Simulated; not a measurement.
**Cost against accuracy in the optics of SnO2 (model structure)**

Settings are changed, step by step, from a base run on SnO2 (model structure). The structure is a model built here, which may or may not match a known phase.

Program: an electronic-structure code. Level of theory: DFT, PBE, plane-wave PAW, default files, scalar-relativistic, independent-particle optical response without local fields. Results are calculated unless marked as measured.

## (1) Starting point

The cell holds 3 atoms: 1 Sn and 2 O. Its edges and angles: a = 2.936 Å, b = 2.936 Å, c = 28.469 Å, α = 90.0°, β = 90.0°, γ = 120.0°. All S replaced by O in a single layer of SnS2. Vacuum lies along c. The height across the vacuum is the one that the program set for its solve, not the one typed.

## (2) Relaxation

The structure was built or cut out here, so it is relaxed before any spectrum is computed.

This step: DFT, PBE, plane-wave PAW, default files, scalar-relativistic, relaxation.

Contents of input.yaml:

```yaml
crystal:
  lattice:
    - [2.9364645, 0.0, 0.0]
    - [-1.46823225, 2.54305285, 0.0]
    - [0.0, 0.0, 18.92206428]
  atoms:
    - { symbol: Sn, position: [0.0, 0.0, 0.49999265] }
    - { symbol: O, position: [0.66666667, 0.33333333, 0.56168202] }
    - { symbol: O, position: [0.33333333, 0.66666667, 0.43831798] }
  periodic: [true, true, false]
kpoints:
  mp_grid: { grid: [10, 10, 1] }
scf:
  occupations: { method: fermi_dirac, width: 0.05 }
hamiltonian:
  xc: pbe
  pseudopotentials: { kind: paw }
output:
  forces: true
  stress: true
relax:
  f_tol: 0.02
  max_steps: 50
  cell: {}
```

The run is started by

```sh
dft run input.yaml --threads 4 --pin off --max-ram 8192MiB --backend cpu --events-out ev --progress --plain --runs-dir out
```

Numbers of over 12 decimals in the logs are rounded to 6 here.

The log of the run:

```text
[...]
F+E_penalty+E_count = -7158.52146783 eV   max|allowed force component| = 2.344e-4 eV/Å   (the final SCF, on the basis selected at the relaxed cell)
  cell:  # Å, volume = 256.7472 Å³
    - [3.227041, 0, 0]
    - [-1.613520, 2.794699, 0]
    - [0, 0, 28.468605]
  atoms:
    - { symbol: Sn, position: [0, 0, 0.332331] }
    - { symbol: O, position: [0.666667, 0.333333, 0.367876] }
    - { symbol: O, position: [0.333333, 0.666667, 0.296785] }
[key lines of the parts left out:]
SCF converged after 6 iterations
Free energy (F): -7158.521468 eV
Fermi energy:    -6.931129 eV
P = ½ c Tr σ = 0.0263 N/m
```

Run time: 8.8 s. Hardware: 4 threads of AMD EPYC 7B13 (Zen 3), shared host; peak memory 0.59 GiB.

With the open boundary the program solves in a cell lengthened to 28.5 Å along the normal; volumes below are of that cell.

Step by step:

| step | energy less that of the first step (eV) | largest force component (eV/Å) | volume (Å³) |
| --- | --- | --- | --- |
| 1 | 0.0000 | 0.2825 | 212.59 |
| 2 | -0.6674 | 0.0280 | 233.87 |
| 3 | -0.8138 | 0.0644 | 249.31 |
| 4 | -0.8158 | 0.0261 | 252.03 |
| 5 | -0.8157 | 0.0050 | 252.27 |
| 6* | -0.9038 | 0.0155 | 252.27 |
| 7 | -0.9079 | 0.0004 | 255.96 |
| 8 | -0.9075 | 0.0002 | 256.75 |
| 9* | -0.9114 | 0.0002 | 256.75 |

Relaxation steps marked * repeat the geometry before them on a plane-wave basis chosen anew for their cell, so energy and pressure can jump there.

The run keeps the 12 symmetry operations that it works with, so distortions that break them were not tested.

| cell as run | before | after | change |
| --- | --- | --- | --- |
| a (Å) | 2.936 | 3.227 | +9.9 % |
| b (Å) | 2.936 | 3.227 | +9.9 % |

The atoms that moved most (Å, along periodic axes as changes of fractional coordinates times the final cell, across vacuum about the mean position):

| atom | dx | dy | dz | length |
| --- | --- | --- | --- | --- |
| O2 | 0.000 | 0.000 | -0.155 | 0.155 |
| O3 | 0.000 | 0.000 | 0.155 | 0.155 |

Final coordinates:

```xyz
3
Lattice="3.2270 0.0000 0.0000 -1.6135 2.7947 0.0000 0.0000 0.0000 28.4686" Properties=species:S:1:pos:R:3
Sn    0.0000    0.0000    9.4610
O     1.6135    0.9316   10.4729
O     0.0000    1.8631    8.4491
```

The relaxation ends with a largest force component of 2.3e-4 eV/Å.

## (3) Spectrum

With the density converged, the vertical transitions are summed over the zone.

This step: DFT, PBE, plane-wave PAW, default files, scalar-relativistic, independent-particle optical response without local fields.

Contents of input.yaml:

```yaml
crystal:
  lattice:
    - [3.2270406535, 0.0, 0.0]
    - [-1.6135203267, 2.794699185, 0.0]
    - [0.0, 0.0, 17.02]
  atoms:
    - { symbol: Sn, position: [0.0, 0.0, 0.5] }
    - { symbol: O, position: [0.6666666667, 0.3333333333, 0.559454896] }
    - { symbol: O, position: [0.3333333333, 0.6666666667, 0.440545104] }
kpoints:
  mp_grid: { grid: [9, 9, 1] }
scf:
  occupations: { method: fixed }
hamiltonian:
  xc: pbe
  pseudopotentials: { kind: paw }
output:
  optics:
    e_range: [0, 12]
    de: 0.05
    sigma: 0.05
    nscf_kmesh: { grid: [18, 18, 1] }
    bands: { spectra_wanted_up_to: 12 }
```

The log of the run:

```text
[...]
Crystal: 3 atoms, lattice volume = 153.497 Å³
Basis set: ecut = 420 eV, 3069 PW (Γ)
Bands: 17, of which v1, the nominal top of the filled ones, is band 13 counted from 1 (12 counted from 0)
[...]
k-points: 12 of 81
[...]
SCF 1 converged in 10 iterations: F = -7158.521551 eV  dr2 = 1.84e-14
[...]
SCF converged after 10 iterations
Free energy (F): -7158.521551 eV
[...]
Fermi energy:    -4.283166 eV
[...]
(head of the table of spectra)
# eps_inf(xx yy zz) = 2.006217 2.006217 1.712705
# eps_inf_bands = all
# eps_inf_summed_bands(xx yy zz) = 1.922135 1.922135 1.620437
# eps_inf_completed(xx yy zz) = 2.006217 2.006217 1.712705
# k_sum = mesh_cells
# eps2_relative_error = 0.0022
# eps_inf_relative_error = 0.0043
# f_sum_n_eff(xx yy zz) = 9.268385 9.268385 8.559481 of n_electrons = 26.000000
# f_sum_n_eff_momentum_only(xx yy zz) = 8.632929 8.632929 7.820161
# n_bands = 29
# n_bands_set_by = photon_energy
# valid_up_to_ev = 16.093318
# evaluated_top_ev = 40.300000
# all_electron_strengths = true
# band_completion = completed
# lanczos_steps = 11
# wanted_up_to_ev = 12.000000
# change_inside_cells = 0.0017 (estimated)
```

Run time: 10 s. Hardware: 4 threads; peak memory 0.8 GiB.

Read-outs, printed or worked out from the files:

| Property | Result |
| --- | --- |
| static polarisability along x | 1.363 Å |
| onset (0.5 % absorbance, or the direct gap if higher) | 3.467 eV |
| strongest absorbance peak | 7.804 eV |
| peak absorbance | 21.44 % |
| least direct gap on the mesh | 3.174 eV |
| bands summed | 29 |
| spectra valid up to | 16.09 eV |
| program's estimate of the k-sum error in Im epsilon | 0.22 % |
| electrons in the f-sum | 9.268 |

Absorbance of the free sheet, E ∥ x or y against photon energy; read off at these points:

| photon energy (eV) | absorbance of the free sheet, E ∥ x or y (%) |
| --- | --- |
| 3.00 | 0 |
| 3.50 | 0.575 |
| 4.00 | 3.31 |
| 4.50 | 3.19 |
| 5.00 | 3.19 |
| 5.50 | 3.46 |
| 6.00 | 2.66 |
| 6.50 | 5.99 |
| 7.00 | 5.70 |
| 7.50 | 8.66 |
| 7.80 | 21.4 |
| 8.00 | 14.5 |
| 8.25 | 16.2 |
| 8.50 | 10.0 |
| 9.00 | 7.44 |
| 9.50 | 9.78 |
| 9.75 | 10.3 |
| 10.00 | 3.35 |
| 10.50 | 2.62 |
| 11.00 | 4.52 |
| 11.50 | 4.94 |
| 12.00 | 5.92 |

The most distinct maxima of the absorbance of the free sheet, E ∥ x or y lie at 7.80 and 9.75 eV, the highest at 7.8 eV. 

## (4) Line width, 0.3 eV

Only the lines' width or shape changes, not the transitions.

Edit input.yaml of step 3 so:

```diff
@@ -20,3 +20,3 @@
     de: 0.05
-    sigma: 0.05
+    sigma: 0.3
     nscf_kmesh: { grid: [18, 18, 1] }
```

The log of the run:

```text
[...]
Crystal: 3 atoms, lattice volume = 153.497 Å³
Basis set: ecut = 420 eV, 3069 PW (Γ)
Bands: 17, of which v1, the nominal top of the filled ones, is band 13 counted from 1 (12 counted from 0)
[...]
k-points: 12 of 81
[...]
SCF 1 converged in 10 iterations: F = -7158.521551 eV  dr2 = 1.84e-14
[...]
SCF converged after 10 iterations
Free energy (F): -7158.521551 eV
[...]
Fermi energy:    -4.283166 eV
[...]
(head of the table of spectra)
# eps_inf(xx yy zz) = 2.006861 2.006861 1.713211
# eps_inf_bands = all
# eps_inf_summed_bands(xx yy zz) = 1.928934 1.928934 1.628855
# eps_inf_completed(xx yy zz) = 2.006861 2.006861 1.713211
# k_sum = mesh_cells
# eps2_relative_error = 0.0093
# eps_inf_relative_error = 0.0044
# f_sum_n_eff(xx yy zz) = 9.604438 9.604438 8.996094 of n_electrons = 26.000000
# f_sum_n_eff_momentum_only(xx yy zz) = 8.853017 8.853017 8.147200
# n_bands = 31
# n_bands_set_by = photon_energy
# valid_up_to_ev = 15.926171
# evaluated_top_ev = 44.800000
# all_electron_strengths = true
# band_completion = completed
# lanczos_steps = 10
# wanted_up_to_ev = 12.000000
# change_inside_cells = 0.0011 (estimated)
```

The job ended after 8.8 s (4 threads; peak memory 0.7 GiB).

Numbers from this step:

| Item | Value |
| --- | --- |
| static polarisability along x | 1.364 Å |
| onset (0.5 % absorbance, or the direct gap if higher) | 3.412 eV |
| strongest absorbance peak | 7.905 eV |
| peak absorbance | 15.86 % |
| bands summed | 31 |
| spectra valid up to | 15.93 eV |
| program's estimate of the k-sum error in Im epsilon | 0.93 % |
| electrons in the f-sum | 9.604 |

The runs together. The absorbance of the free sheet by photon energy; read off at these points:

| photon energy (eV) | base run (%) | line width, 0.3 eV (%) |
| --- | --- | --- |
| 2.50 | 0 | 4.5e-5 |
| 3.00 | 0 | 0.0269 |
| 3.50 | 0.575 | 0.769 |
| 4.00 | 3.31 | 2.94 |
| 4.50 | 3.19 | 3.18 |
| 5.00 | 3.19 | 3.20 |
| 5.50 | 3.46 | 3.33 |
| 6.00 | 2.66 | 2.96 |
| 6.50 | 5.99 | 4.92 |
| 7.00 | 5.70 | 5.98 |
| 7.50 | 8.66 | 10.6 |
| 7.80 | 21.4 | 15.5 |
| 7.90 | 16.9 | 15.9 |
| 8.00 | 14.5 | 15.6 |
| 8.25 | 16.2 | 13.7 |
| 8.50 | 10.0 | 10.9 |
| 9.00 | 7.44 | 7.73 |
| 9.50 | 9.78 | 8.39 |
| 9.75 | 10.3 | 7.09 |
| 10.00 | 3.35 | 4.42 |
| 10.50 | 2.62 | 2.96 |
| 11.00 | 4.52 | 4.44 |
| 11.50 | 4.94 | 4.93 |
| 12.00 | 5.92 | 6.94 |

The static polarisability stays at 1.36 Å, the least direct gap stays at 3.17 eV, the onset goes from 3.47 to 3.41 eV and the strongest peak goes from 7.80 to 7.91 eV, at about the same cost.

## (5) Scissors of 0.8 eV

A scissors shift moves all empty bands up rigidly, as a cheap stand-in for the quasiparticle correction.

Edit input.yaml of step 4 so:

```diff
@@ -20,3 +20,4 @@
     de: 0.05
-    sigma: 0.3
+    sigma: 0.05
+    scissors: 0.8
     nscf_kmesh: { grid: [18, 18, 1] }
```

The log of the run:

```text
[...]
Crystal: 3 atoms, lattice volume = 153.497 Å³
Basis set: ecut = 420 eV, 3069 PW (Γ)
Bands: 17, of which v1, the nominal top of the filled ones, is band 13 counted from 1 (12 counted from 0)
[...]
k-points: 12 of 81
[...]
SCF 1 converged in 10 iterations: F = -7158.521551 eV  dr2 = 1.84e-14
[...]
SCF converged after 10 iterations
Free energy (F): -7158.521551 eV
[...]
Fermi energy:    -4.283166 eV
[...]
(head of the table of spectra)
# eps_inf(xx yy zz) = 1.911897 1.911897 1.651620
# eps_inf_bands = all
# eps_inf_summed_bands(xx yy zz) = 1.822560 1.822560 1.551177
# eps_inf_completed(xx yy zz) = 1.911897 1.911897 1.651620
# k_sum = mesh_cells
# eps2_relative_error = 0.0023
# eps_inf_relative_error = 0.0041
# f_sum_n_eff(xx yy zz) = 8.898552 8.898552 8.060837 of n_electrons = 26.000000
# f_sum_n_eff_momentum_only(xx yy zz) = 8.387001 8.387001 7.422533
# n_bands = 27
# n_bands_set_by = photon_energy
# valid_up_to_ev = 16.268345
# evaluated_top_ev = 39.550000
# all_electron_strengths = true
# band_completion = completed
# lanczos_steps = 12
# wanted_up_to_ev = 12.000000
# change_inside_cells = 0.0015 (estimated)
```

Wall time 9.8 s (4 threads); peak memory 0.81 GiB; 36 s of CPU time.

Numbers from this step:

* static polarisability along x: 1.235 Å
* onset (0.5 % absorbance, or the direct gap if higher): 4.230 eV
* strongest absorbance peak: 8.604 eV
* peak absorbance: 23.06 %
* least direct gap on the mesh: 3.974 eV
* bands summed: 27
* spectra valid up to: 16.27 eV
* program's estimate of the k-sum error in Im epsilon: 0.23 %
* electrons in the f-sum: 8.899

The runs together. The absorbance of the free sheet by photon energy; read off at these points:

| photon energy (eV) | base run (%) | scissors of 0.8 eV (%) |
| --- | --- | --- |
| 3.00 | 0 | 0 |
| 3.50 | 0.575 | 0 |
| 4.00 | 3.31 | 0.0501 |
| 4.50 | 3.19 | 1.24 |
| 5.00 | 3.19 | 3.84 |
| 5.50 | 3.46 | 3.70 |
| 6.00 | 2.66 | 3.72 |
| 6.50 | 5.99 | 3.83 |
| 7.00 | 5.70 | 2.89 |
| 7.50 | 8.66 | 6.50 |
| 7.80 | 21.4 | 6.31 |
| 8.00 | 14.5 | 6.83 |
| 8.25 | 16.2 | 8.90 |
| 8.50 | 10.0 | 17.6 |
| 8.60 | 9.08 | 23.0 |
| 9.00 | 7.44 | 16.9 |
| 9.50 | 9.78 | 9.07 |
| 9.75 | 10.3 | 8.18 |
| 10.00 | 3.35 | 7.96 |
| 10.50 | 2.62 | 10.8 |
| 11.00 | 4.52 | 3.17 |
| 11.50 | 4.94 | 3.22 |
| 12.00 | 5.92 | 5.06 |

The static polarisability goes from 1.36 to 1.24 Å, the least direct gap goes from 3.17 to 3.97 eV, the onset goes from 3.47 to 4.23 eV and the strongest peak goes from 7.80 to 8.60 eV, at about the same cost.

## (6) Runs side by side

Times are for 4 threads of AMD EPYC 7B13 (Zen 3), shared host. The runs compared:

| no. | run | static polarisability along x (Å) | least direct gap on the mesh (eV) | onset (0.5 % absorbance, or the direct gap if higher) (eV) | strongest absorbance peak (eV) | time | memory (GiB) |
| --- | --- | --- | --- | --- | --- | --- | --- |
| 1 | spectrum | 1.363 | 3.174 | 3.467 | 7.804 | 10 s | 0.80 |
| 2 | line width, 0.3 eV | 1.364 | 3.174 | 3.412 | 7.905 | 8.8 s | 0.70 |
| 3 | scissors of 0.8 eV | 1.235 | 3.974 | 4.230 | 8.604 | 9.8 s | 0.81 |

## (7) Summary of results

```yaml
static_polarisability_along_x: 1.36 Å
onset_0p5_absorbance_or_the_direct_gap_if_higher: 3.47 eV
strongest_absorbance_peak: 7.80 eV
peak_absorbance: 21.4 %
```

In words: The static polarisability moves most in “scissors of 0.8 eV” (-9 %). It changes by under 1 % in “line width, 0.3 eV”. In the base run the highest peak of the absorbance is 21.4 % of normally incident light, at 7.80 eV (E ∥ x, up to 12 eV). Across the runs of step 6 the static polarisability along x runs from 1.24 Å (scissors of 0.8 eV) to 1.36 Å (line width, 0.3 eV). Excitons and phonon-assisted transitions are missing, and so are local fields; PBE gaps are as a rule too small, which pulls the onset down and the polarisability up. In the base run ε includes the program's bounded estimate of what the bands above those summed add. Spin-orbit coupling is left out although heavy atoms are present. In the base run the cell is 17.0 Å high, and the in-plane polarisability is (ε − 1) times that height over 4π; a run in another cell uses its own height.

[Logs are printed without paths, hosts, clocks, repeated set-up lines and the standing remarks that a program may print on its own settings, such as how far it seeks lower states.]

[Hosts, paths, dates, database ids (printed as entryN), source tags and the programs' standing remarks are cut or masked in the printed files.]
